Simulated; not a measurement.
# AlNi (Pm-3m): optical mode 1 T1u, singlet against strain, fitted and tested on a withheld row

The database entry behind the starting cell differs from later determinations by our own check (about 0.2 % short), so it need not match the best structure at ambient conditions.

System: AlNi (Pm-3m), 1 Al and 1 Ni in the cell. From the study “AlNi (Pm-3m) under biaxial strain in the (001) plane”.

Method: DFT LDA, scalar-relativistic, plane waves, PAW; PAW set soft_1. Settings shared by all rows: cutoff 420 eV. These are harmonic frequencies at zero temperature: anharmonic shifts, linewidths and thermal expansion are left out. The runs are without spin polarisation, although the cell has an odd electron count. The PAW files were made for PBE; the program adapts parts of them to the functional of the run, but their partial waves stay those of PBE, an approximation that was not tested in this session. Only the zone centre was solved, so an instability at another wavevector cannot show here.

Optical modes are counted from below at rest and tracked from member to member by their patterns, and modes that stay within 0.3 cm⁻¹ of each other stand once; labels, where given, are those at rest; the edges not held and the atoms are relaxed in each cell; all runs use 16×16×16 k points and Methfessel-Paxton smearing of 0.2 eV.

Computed values, one withheld:

| strain (%) | optical mode 1 T1u, singlet (cm⁻¹) |
| --- | --- |
| -4 | 325.65 |
| -3 | 322.24 |
| -2 | ? |
| -1 | 312.93 |
| 0 | 307.26 |
| 1 | 301.00 |
| 2 | 294.97 |
| 3 | 288.99 |
| 4 | 282.57 |

**Question.** What optical mode 1 T1u, singlet should the row at strain = -2 % hold? Fit a suitable law to the other rows.

**Law.** A mode that keeps its pattern shifts smoothly with strain, linearly at first; a cubic holds the slope and its change. In symbols, ω = c0 + c1 x + c2 x² + c3 x³, x in %, with optical mode 1 T1u, singlet in cm⁻¹.

**Fit.** Least squares on 8 rows gives c0 = 307.22, c1 = -5.8488, c2 = -0.19083 and c3 = 0.029714.

| strain (%) | computed | fit | computed − fit |
| --- | --- | --- | --- |
| -4 | 325.65 | 325.660 | -0.010 |
| -3 | 322.24 | 322.247 | -0.007 |
| -1 | 312.93 | 312.848 | 0.082 |
| 0 | 307.26 | 307.220 | 0.040 |
| 1 | 301.00 | 301.210 | -0.210 |
| 2 | 294.97 | 294.997 | -0.027 |
| 3 | 288.99 | 288.758 | 0.232 |
| 4 | 282.57 | 282.673 | -0.103 |

At zero strain the mode shifts by -5.85 cm⁻¹, or -1.9 %, for each percent of strain.

**Prediction.** At strain = -2 % the law predicts 317.917 cm⁻¹. The computed value is 317.79 cm⁻¹, 0.127 below the prediction (under 0.1 % of it). The row lies between fitted rows, so this is an interpolation. The miss is about equal to the rms residual of the fit, 0.121.

Measured cost of this study's runs, whether or not they are used above (LDA, AlNi, 2 atoms, cutoff 420 eV), all on 4 threads of Arm Neoverse V2, shared host:

| run | k-mesh | runs | wall time |
| --- | --- | --- | --- |
| cell relaxation | 8×8×8 | 1 | 1.1 s |
| cell relaxation | 14×14×14 | 1 | 2.4 s |
| cell relaxation | 16×16×16 | 9 | 2.7 to 11 s each |
| DFPT phonons | 16×16×16 | 9 | 7.7 to 21 s each |

[Hosts, paths, dates, database ids (printed as entryN), source tags and the programs' standing remarks are cut or masked in the printed files.]
